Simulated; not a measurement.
# HfS2 (model structure): convergence and level of theory in optics

How far do the settings move the optical read-outs of HfS2 (model structure)? The cell was made here by substitution or stacking, whether or not such a phase is known.

Program: an electronic-structure code. Level of theory: DFT, PBE, plane-wave PAW, default files, scalar-relativistic, independent-particle optical response without local fields. Results are calculated unless marked as measured.

This is a report of a sequence of runs, with most program output left out.

**1. The structure**

The cell holds 3 atoms: 1 Hf and 2 S. Cell: a = 3.549 Å, b = 3.549 Å, c = 29.615 Å, α = 90.0°, β = 90.0°, γ = 60.0°. All Ti replaced by Hf in a single layer of TiS2. Vacuum lies along c. The height across the vacuum is the one that the program set for its solve, not the one typed.

**2. Relaxation**

Spectra hang on bond lengths, so the cell is first brought to its minimum.

This step: DFT, PBE, plane-wave PAW, default files, scalar-relativistic, relaxation.

input.yaml

```yaml
crystal:
  lattice:
    - [3.54945476, 0.0, 0.0]
    - [1.77486281, 3.07383979, 0.0]
    - [0.0, 0.0, 18.80506101]
  atoms:
    - { symbol: Hf, position: [0.0, 0.0, 0.50008804] }
    - { symbol: S, position: [0.33278501, 0.33278501, 0.57730387] }
    - { symbol: S, position: [0.66604039, 0.66604039, 0.42269613] }
  periodic: [true, true, false]
kpoints:
  mp_grid: { grid: [9, 9, 1] }
scf:
  occupations: { method: fermi_dirac, width: 0.05 }
hamiltonian:
  xc: pbe
  pseudopotentials: { kind: paw }
output:
  forces: true
  stress: true
relax:
  f_tol: 0.02
  max_steps: 50
  cell: {}
```

Command:

```bash
> dft run input.yaml --threads 4 --pin off --max-ram 8192MiB --backend cpu --events-out ev --progress --plain --runs-dir out
```

The job ended after 7.9 s (4 threads of AMD EPYC 9R45, shared host; peak memory 0.72 GiB; 30 s of CPU time).

With the open boundary the program solves in a cell lengthened to 29.6 Å along the normal; volumes below are of that cell.

Step by step:

```
step  energy less that of the first step (eV)  largest force component (eV/Å)  volume (Å³)
   1                                   0.0000                          0.5118       323.11
   2                                  -0.0705                          0.2275       340.92
   3                                  -0.0724                          0.1219       344.94
   4                                  -0.0750                          0.0079       342.14
  5*                                  -0.0756                          0.0076       342.14
```

Relaxation steps marked * repeat the geometry before them on a plane-wave basis chosen anew for their cell, so energy and pressure can jump there.

The run keeps the 2 symmetry operations that it works with, so distortions that break them were not tested.

```
cell as run  before  after  change
      a (Å)   3.549  3.652  +2.9 %
      b (Å)   3.549  3.652  +2.9 %
```

Final coordinates:

```
Hf S
1.0
     3.65245   -0.00008    0.00000
     1.82629    3.16308    0.00000
     0.00000    0.00000   29.61482
Hf S
1 2
Direct
  0.99966 0.99966 0.31751
  0.33291 0.33291 0.36632
  0.66625 0.66625 0.26871
```

The relaxation ends with a largest force component of 0.0076 eV/Å.

**3. Spectrum**

The spectrum is a sum over vertical transitions between filled and empty bands at the fixed density, so many empty bands are needed.

This step: DFT, PBE, plane-wave PAW, default files, scalar-relativistic, independent-particle optical response without local fields.

input.yaml

```yaml
crystal:
  lattice:
    - [3.6524517615, -8.11425e-05, 0.0]
    - [1.8262949709, 3.1630761224, 0.0]
    - [0.0, 0.0, 17.89]
  atoms:
    - { symbol: Hf, position: [-0.0003384928, -0.0003384928, 0.5000007452] }
    - { symbol: S, position: [0.332914564, 0.332914564, 0.5807914613] }
    - { symbol: S, position: [0.6662493288, 0.6662493288, 0.4192085387] }
kpoints:
  mp_grid: { grid: [8, 8, 1] }
scf:
  occupations: { method: fixed }
hamiltonian:
  xc: pbe
  pseudopotentials: { kind: paw }
output:
  optics:
    e_range: [0, 10]
    de: 0.05
    sigma: 0.1
    nscf_kmesh: { grid: [16, 16, 1] }
    bands: { spectra_wanted_up_to: 10 }
```

It took 18 s on 4 threads; peak memory 1.5 GiB; 69 s of CPU time.

Numbers from this step:

| Item | Value |
| --- | --- |
| static polarisability along x | 4.486 Å |
| onset (0.5 % absorbance, or the direct gap if higher) | 2.072 eV |
| strongest absorbance peak | 2.569 eV |
| peak absorbance | 20.71 % |
| least direct gap on the mesh | 2.072 eV |
| bands summed | 41 |
| spectra valid up to | 13.93 eV |
| program's estimate of the k-sum error in Im epsilon | 0.18 % |
| electrons in the f-sum | 19.87 |

The absorbance of the free sheet, E ∥ x or y has structure finer than the step of the table below, so its rows give means over 0.25 eV, whole bins alone (the curve runs from 0 to 10 eV). Peaks (eV: height): 2.550: 20.6, 4.600: 7.10, 5.350: 18.5, 6.350: 18.4, 8.800: 12.0, 9.800: 11.6.

Table of absorbance of the free sheet, E ∥ x or y by photon energy; means over each step:

photon energy (eV), absorbance of the free sheet, E ∥ x or y (%) and a bar:
```
     1.75        0.0 
     2.00        1.0 ##
     2.25        6.8 ###########
     2.50       18.0 ##############################
     2.75       14.1 ########################
     3.00        8.3 ##############
     3.25        5.4 #########
     3.50        3.8 ######
     3.75        3.0 #####
     4.00        3.1 #####
     4.25        3.7 ######
     4.50        5.9 ##########
     4.75        4.7 ########
     5.00        5.6 #########
     5.25       13.9 #######################
     5.50       16.0 ###########################
     5.75       13.5 #######################
     6.00       14.9 #########################
     6.25       16.8 ############################
     6.50       15.0 #########################
     6.75       13.4 ######################
     7.00       14.8 #########################
     7.25       12.9 ######################
     7.50       10.3 #################
     7.75        9.2 ###############
     8.00       10.4 #################
     8.25        8.9 ###############
     8.50        8.8 ###############
     8.75       11.2 ###################
     9.00       10.2 #################
     9.25        9.2 ###############
     9.50        9.2 ###############
     9.75       11.0 ##################
```

**4. Functional PBEsol**

The cell stays as it is, so only the potential changes with the functional.

This step: DFT, PBEsol, plane-wave PAW, default files, scalar-relativistic, independent-particle optical response without local fields.

Edit input.yaml of step 3 so:

```diff
@@ -14,3 +14,3 @@
 hamiltonian:
-  xc: pbe
+  xc: pbesol
   pseudopotentials: { kind: paw }
```

Wall time 16 s (4 threads); peak memory 1.5 GiB; 60 s of CPU time.

This step gave:

- static polarisability along x: 4.728 Å
- onset (0.5 % absorbance, or the direct gap if higher): 1.989 eV
- strongest absorbance peak: 2.497 eV
- peak absorbance: 21.00 %
- least direct gap on the mesh: 1.989 eV
- spectra valid up to: 13.91 eV
- electrons in the f-sum: 19.89

The absorbance of the free sheet has structure finer than the step of the table below, so its rows give means over 0.5 eV, whole bins alone (the curve runs from 0 to 10 eV). Peaks (eV: height): base run 2.55: 20.6, 4.60: 7.10, 5.35: 18.5, 6.35: 18.4, 8.80: 12.0, 9.80: 11.6; functional PBEsol 2.50: 21.0, 4.55: 7.16, 5.30: 18.2, 6.35: 18.2, 8.75: 11.9.

The runs together. Table of absorbance of the free sheet by photon energy; means over each step:

```
photon energy (eV)  base run (%)  functional PBEsol (%)
               1.5             0                 6.5e-5
               2.0          1.64                   2.86
               2.5          15.4                   16.3
               3.0          8.53                   7.58
               3.5          3.88                   3.60
               4.0          3.14                   3.27
               4.5          5.30                   5.43
               5.0          6.43                   7.70
               5.5          15.6                   15.3
               6.0          14.8                   15.0
               6.5          15.1                   14.9
               7.0          14.3                   14.3
               7.5          10.4                   10.5
               8.0          9.79                   9.99
               8.5          9.32                   9.79
               9.0          10.4                   10.2
               9.5          9.44                   9.44
```

The static polarisability goes from 4.49 to 4.73 Å, the least direct gap goes from 2.07 to 1.99 eV, the onset goes from 2.07 to 1.99 eV and the strongest peak goes from 2.57 to 2.50 eV, at about the same cost.

**5. Outcome**

| Item | Value |
| --- | --- |
| static polarisability along x | 4.49 Å |
| onset (0.5 % absorbance, or the direct gap if higher) | 2.07 eV |
| strongest absorbance peak | 2.57 eV |
| peak absorbance | 20.7 % |

In words: The static polarisability moves in “functional PBEsol” (+5 %). Lines 0.1 eV wide carry a tail of absorption under the direct gap, past the threshold already at 1.99 eV. Excitons and phonon-assisted transitions are missing, and so are local fields; PBE gaps are as a rule too small, which pulls the onset down and the polarisability up. In the base run ε includes the program's bounded estimate of what the bands above those summed add. Spin-orbit coupling is left out although heavy atoms are present. In the base run the cell is 17.9 Å high, and the in-plane polarisability is (ε − 1) times that height over 4π; a run in another cell uses its own height.

[Logs are printed without paths, hosts, clocks, repeated set-up lines and the standing remarks that a program may print on its own settings, such as how far it seeks lower states.]

[Hosts, paths, dates, database ids (printed as entryN), source tags and the programs' standing remarks are cut or masked in the printed files.]
